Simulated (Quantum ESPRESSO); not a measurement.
## TiBrO: which magnetic order is lowest

A self-consistent run ends on one state, which hangs on the start. Several orders of TiBrO are started in Quantum ESPRESSO and their energies compared.

Method: PBE with U = 3 eV on Ti d (ortho-atomic projectors); plane waves with GBRV 1.5 PBE potentials, no spin-orbit coupling, in Quantum ESPRESSO 7.5.

### 1. Starting point

The structure is orthorhombic, space group Pmmn (No. 59). Conventional cell: a = 3.487 Å, b = 3.787 Å, c = 8.529 Å, α = 90.00°, β = 90.00°, γ = 90.00°. Nearest to Ti lie 4 O at 1.95 to 2.24 Å and 2 Br at 2.54 Å. Br has 2 Ti at 2.54 Å nearest. Nearest to O lie 4 Ti at 1.95 to 2.24 Å. Farther neighbours and most contacts between anions are not listed.

The cell comes from the Crystallography Open Database.

### 2. Start 1: ferro ++

The signs are those of the starting moments on the seeded atoms, the atoms that are given a moment.

pw.in reads:

```
&CONTROL
  calculation = 'scf'
  prefix = 'pwscf'
  outdir = './tmp'
  pseudo_dir = './pseudo'
  disk_io = 'nowf'
/
&SYSTEM
  ibrav = 0
  celldm(1) = 8
  nat = 6
  ntyp = 3
  ecutwfc = 40
  ecutrho = 280
  nbnd = 36
  occupations = 'smearing'
  smearing = 'fd'
  degauss = 0.00367493
  nspin = 2
  starting_magnetization(1) = 0.0833
  starting_magnetization(2) = 0
  starting_magnetization(3) = 0
/
&ELECTRONS
  conv_thr = 1.2d-08
  electron_maxstep = 150
  mixing_beta = 0.3
/
ATOMIC_SPECIES
Ti     47.8670 ti_pbe_v1.4.uspp.F.UPF
Br     79.9040 br_pbe_v1.4.uspp.F.UPF
O      15.9990 o_pbe_v1.2.uspp.F.UPF
CELL_PARAMETERS alat
   0.8236843745713    0.0000000000000    0.0000000000000
   0.0000000000000    0.8945491042447    0.0000000000000
   0.0000000000000    0.0000000000000    2.0146842646166
ATOMIC_POSITIONS crystal
Ti      0.0000000000    0.5000000000    0.1108000000
Ti      0.5000000000    0.0000000000    0.8892000000
Br      0.5000000000    0.5000000000    0.3280000000
Br      0.0000000000    0.0000000000    0.6720000000
O       0.5000000000    0.5000000000    0.9450000000
O       0.0000000000    0.0000000000    0.0550000000
K_POINTS automatic
8 6 4 0 0 0
HUBBARD {ortho-atomic}
U Ti-3d 3.0000
```

Started as:

```
> OMP_NUM_THREADS=1 mpirun -n 4 pw.x -nk 4 -in pw.in > pw.out
```

Output:

```text
Program PWSCF v.7.5 starts

     Message from routine setup:
     using ibrav=0 with symmetry is DISCOURAGED, use correct ibrav instead

     K-points division:     npool     =       4
     Subspace diagonalization in iterative solution of the eigenvalue problem:

     G-vector sticks info
     --------------------
     sticks:   dense  smooth     PW     G-vecs:    dense   smooth      PW
     Sum        1041     607    181                60137    26015    4399

     Using Slab Decomposition

     bravais-lattice index     =            0
     lattice parameter (alat)  =       8.0000  a.u.
     unit-cell volume          =     760.0497 (a.u.)^3
     number of atoms/cell      =            6
     number of atomic types    =            3
     number of electrons       =        50.00
     number of Kohn-Sham states=           36
     kinetic-energy cutoff     =      40.0000  Ry
     charge density cutoff     =     280.0000  Ry
     scf convergence threshold =      1.2E-08
     mixing beta               =       0.3000
     number of iterations used =            8  plain     mixing
     Exchange-correlation= SLA  PW   PBE  PBE
                           (   1   4   3   4   0   0   0)
     Hubbard projectors: ortho-atomic
     Hubbard parameters of DFT+U (Dudarev formulation) in eV:
     U(Ti-3d) =  3.0000

     Internal variables: lda_plus_u =T, lda_plus_u_kind = 0

     Internal variables: orbital_resolved =F, hub_pot_fix =F, apply_U = F

     celldm(1)=   8.000000  celldm(2)=   0.000000  celldm(3)=   0.000000
     celldm(4)=   0.000000  celldm(5)=   0.000000  celldm(6)=   0.000000

     crystal axes: (cart. coord. in units of alat)
               a(1) = (   0.823684   0.000000   0.000000 )
               a(2) = (   0.000000   0.894549   0.000000 )
               a(3) = (   0.000000   0.000000   2.014684 )

     reciprocal axes: (cart. coord. in units 2 pi/alat)
               b(1) = (  1.214057  0.000000  0.000000 )
               b(2) = (  0.000000  1.117882  0.000000 )
               b(3) = (  0.000000  0.000000  0.496356 )

     PseudoPot. # 1 for Ti read from file:
     ti_pbe_v1.4.uspp.F.UPF
     Pseudo is Ultrasoft + core correction, Zval = 12.0
     Generated by new atomic code, or converted to UPF format
     Using radial grid of  851 points,  6 beta functions with:
                l(1) =   0
                l(2) =   0
                l(3) =   1
                l(4) =   1
                l(5) =   2
                l(6) =   2
     Q(r) pseudized with  6 coefficients,  rinner =    1.000   1.000   1.000
                                                       1.000   1.000

     PseudoPot. # 2 for Br read from file:
     br_pbe_v1.4.uspp.F.UPF
     Pseudo is Ultrasoft + core correction, Zval =  7.0
     Generated by new atomic code, or converted to UPF format
     Using radial grid of  879 points,  6 beta functions with:
                l(1) =   0
                l(2) =   0
                l(3) =   1
                l(4) =   1
                l(5) =   2
                l(6) =   2
     Q(r) pseudized with  8 coefficients,  rinner =    1.100   1.100   1.100
                                                       1.100   1.100

     PseudoPot. # 3 for O  read from file:
     o_pbe_v1.2.uspp.F.UPF
     Pseudo is Ultrasoft + core correction, Zval =  6.0
     Generated by new atomic code, or converted to UPF format
     Using radial grid of  737 points,  5 beta functions with:
                l(1) =   0
                l(2) =   0
                l(3) =   1
                l(4) =   1
                l(5) =   2
     Q(r) pseudized with  8 coefficients,  rinner =    0.900   0.900   0.900
                                                       0.900   0.900

     atomic species   valence    mass     pseudopotential
     Ti               12.00    47.86700     Ti( 1.00)
     Br                7.00    79.90400     Br( 1.00)
     O                 6.00    15.99900     O ( 1.00)

     Starting magnetic structure
     atomic species   magnetization
     Ti              0.083
     Br              0.000
     O               0.000

      8 Sym. Ops., with inversion, found ( 4 have fractional translation)

   Cartesian axes

     site n.     atom                  positions (alat units)
         1        Ti     tau(   1) = (   0.0000000   0.4472746   0.2232270  )
         2        Ti     tau(   2) = (   0.4118422   0.0000000   1.7914572  )
         3        Br     tau(   3) = (   0.4118422   0.4472746   0.6608164  )
         4        Br     tau(   4) = (   0.0000000   0.0000000   1.3538678  )
         5        O      tau(   5) = (   0.4118422   0.4472746   1.9038766  )
         6        O      tau(   6) = (   0.0000000   0.0000000   0.1108076  )

     number of k points=    60  Fermi-Dirac smearing, width (Ry)=  0.0037
                       cart. coord. in units 2pi/alat
        k(    1) = (   0.0000000   0.0000000   0.0000000), wk =   0.0052083
        k(    2) = (   0.0000000   0.0000000   0.1240889), wk =   0.0104167
        k(    3) = (   0.0000000   0.0000000  -0.2481778), wk =   0.0052083
        k(    4) = (   0.0000000   0.1863136   0.0000000), wk =   0.0104167
        k(    5) = (   0.0000000   0.1863136   0.1240889), wk =   0.0208333
        [... 55 further k-points ...]

     Dense  grid:    60137 G-vectors     FFT dimensions: (  36,  40,  90)

     Smooth grid:    26015 G-vectors     FFT dimensions: (  30,  30,  72)

     Check: negative core charge=   -0.000003
     Generating pointlists ...
     new r_m :   0.1902 (alat units)  1.5219 (a.u.) for type    1
     new r_m :   0.2479 (alat units)  1.9830 (a.u.) for type    2
     new r_m :   0.1902 (alat units)  1.5219 (a.u.) for type    3

     Initial potential from superposition of free atoms

     starting charge      47.9999, renormalised to      50.0000

     negative rho (up, down):  1.502E-03 1.269E-03

     STARTING HUBBARD OCCUPATIONS:

     =================== HUBBARD OCCUPATIONS ===================
     ------------------------ ATOM    1 ------------------------
     Tr[ns(  1)] (up, down, total) =   1.00000  0.00000  1.00000
     Atomic magnetic moment for atom   1 =   1.00000
     [... lines left out ...]
     ------------------------ ATOM    2 ------------------------
     Tr[ns(  2)] (up, down, total) =   1.00000  0.00000  1.00000
     Atomic magnetic moment for atom   2 =   1.00000
     [... lines left out ...]
     Number of occupied Hubbard levels =    2.0000

     Atomic wfc used for Hubbard projectors are orthogonalized

     Starting wfcs are   36 randomized atomic wfcs

     Self-consistent Calculation

     iteration #  1     ecut=    40.00 Ry     beta= 0.30
     Davidson diagonalization with overlap
     ethr =  1.00E-02,  avg # of iterations =  5.0

     =================== HUBBARD OCCUPATIONS ===================
     ------------------------ ATOM    1 ------------------------
     Tr[ns(  1)] (up, down, total) =   1.61977  0.55749  2.17726
     Atomic magnetic moment for atom   1 =   1.06228
     [... lines left out ...]
     ------------------------ ATOM    2 ------------------------
     Tr[ns(  2)] (up, down, total) =   1.61977  0.55749  2.17726
     Atomic magnetic moment for atom   2 =   1.06228
     [... lines left out ...]
     Number of occupied Hubbard levels =    4.3545

     negative rho (up, down):  1.237E-03 1.386E-03

     total energy              =    -396.67993728 Ry
     estimated scf accuracy    <       1.49425909 Ry

     total magnetization       =     2.00 Bohr mag/cell
     absolute magnetization    =     2.31 Bohr mag/cell

     iteration #  2     ecut=    40.00 Ry     beta= 0.30
     Davidson diagonalization with overlap
     ethr =  2.99E-03,  avg # of iterations =  2.4

     negative rho (up, down):  1.121E-03 1.451E-03

     total energy              =    -397.07411338 Ry
     estimated scf accuracy    <       0.30744004 Ry

     total magnetization       =     2.00 Bohr mag/cell
     absolute magnetization    =     2.16 Bohr mag/cell

     iteration #  3     ecut=    40.00 Ry     beta= 0.30
     Davidson diagonalization with overlap
     ethr =  6.15E-04,  avg # of iterations =  1.9

     negative rho (up, down):  9.857E-04 1.505E-03

     total energy              =    -397.11968097 Ry
     estimated scf accuracy    <       0.07023504 Ry

     total magnetization       =     2.00 Bohr mag/cell
     absolute magnetization    =     2.21 Bohr mag/cell

     [... further iterations left out ...]

     iteration # 11     ecut=    40.00 Ry     beta= 0.30
     Davidson diagonalization with overlap
     ethr =  4.30E-08,  avg # of iterations =  1.8

     negative rho (up, down):  5.519E-04 1.725E-03

     total energy              =    -397.18067506 Ry
     estimated scf accuracy    <       0.00000187 Ry

     total magnetization       =     2.00 Bohr mag/cell
     absolute magnetization    =     2.12 Bohr mag/cell

     iteration # 12     ecut=    40.00 Ry     beta= 0.30
     Davidson diagonalization with overlap
     ethr =  3.74E-09,  avg # of iterations =  2.2

     negative rho (up, down):  5.517E-04 1.726E-03

     total energy              =    -397.18067682 Ry
     estimated scf accuracy    <       0.00000018 Ry

     total magnetization       =     2.00 Bohr mag/cell
     absolute magnetization    =     2.12 Bohr mag/cell

     iteration # 13     ecut=    40.00 Ry     beta= 0.30
     Davidson diagonalization with overlap
     ethr =  3.69E-10,  avg # of iterations =  2.0

     negative rho (up, down):  5.515E-04 1.726E-03

     total energy              =    -397.18067703 Ry
     estimated scf accuracy    <       0.00000004 Ry

     total magnetization       =     2.00 Bohr mag/cell
     absolute magnetization    =     2.12 Bohr mag/cell

     iteration # 14     ecut=    40.00 Ry     beta= 0.30
     Davidson diagonalization with overlap
     ethr =  7.36E-11,  avg # of iterations =  2.0

     negative rho (up, down):  5.513E-04 1.726E-03

     Magnetic moment per site  (integrated on atomic sphere of radius R)
     atom   1 (R=0.190)  charge=  8.5890  magn=  0.6924
     atom   2 (R=0.190)  charge=  8.5890  magn=  0.6924
     atom   3 (R=0.248)  charge=  4.8908  magn= -0.0035
     atom   4 (R=0.248)  charge=  4.8908  magn= -0.0035
     atom   5 (R=0.190)  charge=  5.4501  magn= -0.0129
     atom   6 (R=0.190)  charge=  5.4501  magn= -0.0129

     End of self-consistent calculation

     =================== HUBBARD OCCUPATIONS ===================
     ------------------------ ATOM    1 ------------------------
     Tr[ns(  1)] (up, down, total) =   1.56801  0.56366  2.13167
     Atomic magnetic moment for atom   1 =   1.00435
     [... lines left out ...]
     ------------------------ ATOM    2 ------------------------
     Tr[ns(  2)] (up, down, total) =   1.56801  0.56366  2.13167
     Atomic magnetic moment for atom   2 =   1.00435
     [... lines left out ...]
     Number of occupied Hubbard levels =    4.2633

     Number of k-points >= 100: set verbosity='high' to print the bands.

     the Fermi energy is     7.4071 ev

!    total energy              =    -397.18067719 Ry
     estimated scf accuracy    <          4.7E-09 Ry
     smearing contrib. (-TS)   =      -0.00000000 Ry
     internal energy E=F+TS    =    -397.18067719 Ry

     The total energy is F=E-TS. E is the sum of the following terms:
     one-electron contribution =    -325.86781807 Ry
     hartree contribution      =     180.56868426 Ry
     xc contribution           =    -103.23295379 Ry
     ewald contribution        =    -148.86849712 Ry
     Hubbard energy            =       0.21990753 Ry

     total magnetization       =     2.00 Bohr mag/cell
     absolute magnetization    =     2.12 Bohr mag/cell

     convergence has been achieved in  14 iterations

=------------------------------------------------------------------------------=
   JOB DONE.
=------------------------------------------------------------------------------=
```

Elapsed: 2.6 min, on 4 MPI ranks of Intel Xeon Platinum 8259CL at 2.50GHz (Skylake/Cascade Lake), shared host; peak memory 0.91 GiB; 10 min of CPU time.

Spin moment in the atom's sphere by atom:

```tsv
atom	spin moment in the atom's sphere (μB)
Ti1	0.692
Ti2	0.692
Br3	-0.004
Br4	-0.004
O5	-0.013
O6	-0.013
```

Numbers from this step:

| Property | Result |
| --- | --- |
| smearing term TS | 3.16e-9 eV |
| magnetization | 2 μB |
| absolute magnetization | 2.119 μB |
| final state | ferromagnetic |

Spin density in the ac plane at fractional y = 0.000, with atoms of Ti and Br and O within 0.2 Å of it.

Ten even steps from '0' (0.0 e/Å³) to '9' (1.6 e/Å³), each cell a mean:
```
00000024200000
00001139311000
00013766762100
00001139210000
00000023100000
00000001000000
00000000000000
00000000000000
00000000000000
00000000000000
00000000000000
00000000000000
00000000000000
00000000000000
00000000000000
00000000000000
00000000000000
00000000000000
00000000000000
00000000000000
00000000000000
00000000000000
00000000000000
00000001000000
```
Columns run along a (3.5 Å), rows up along c (8.5 Å). Atoms in or near the plane, at fractional coordinates: Ti at (0.50, 0.89), Br at (0.00, 0.67), O at (0.00, 0.06).

Valence density in the ac plane at fractional y = 0.000, with atoms of Ti and Br and O within 0.2 Å of it. It is the smooth field of the valence electrons, not physical close to the nuclei.

Ten steps, logarithmic in the rise over the least value, from '_' (0.01 × 1e0 e/Å³) to '@' (8.13 × 1e0 e/Å³), each cell a mean:
```
++++==--==++####**++----==++
--::::--**%%@@@@@@%%++--::--
::::::==##@@@@##@@@@**--::::
::::::--++%%@@@@@@##++--::::
====------++**##**==----====
++++++==------------====++++
==++++++==--::::::--==++++==
%%++++++==--::..::--==++==**
++==++++==::......::==++++==
++++++==::....__..::--==++++
====--::....______....::--==
::::....______________....::
____________________________
____________________________
____________________________
____________________________
____________________________
____________________________
....______________________..
--::::..____________....::--
**++==--....______..::--==**
@@%%**==::....__....--++##%%
@@@@##++--::......::--++%%@@
%%%%**==----------::--++**%%
```
Columns run along a (3.5 Å), rows up along c (8.5 Å). Atoms in or near the plane, at fractional coordinates: Ti at (0.50, 0.89), Br at (0.00, 0.67), O at (0.00, 0.06).

(Part 1 of 3 ends here.)

[Logs and program files are shortened in this print: banners, set-up blocks, solver, clock and traceback lines can be left out without a mark of their own.]

[Logs are printed without paths, hosts, clocks, repeated set-up lines and the standing remarks that a program may print on its own settings, such as how far it seeks lower states.]

[Hosts, paths, dates, database ids (printed as entryN), source tags and the programs' standing remarks are cut or masked in the printed files.]

[Where a cell is said to come from a database of computed structures, the database is the Materials Project.]
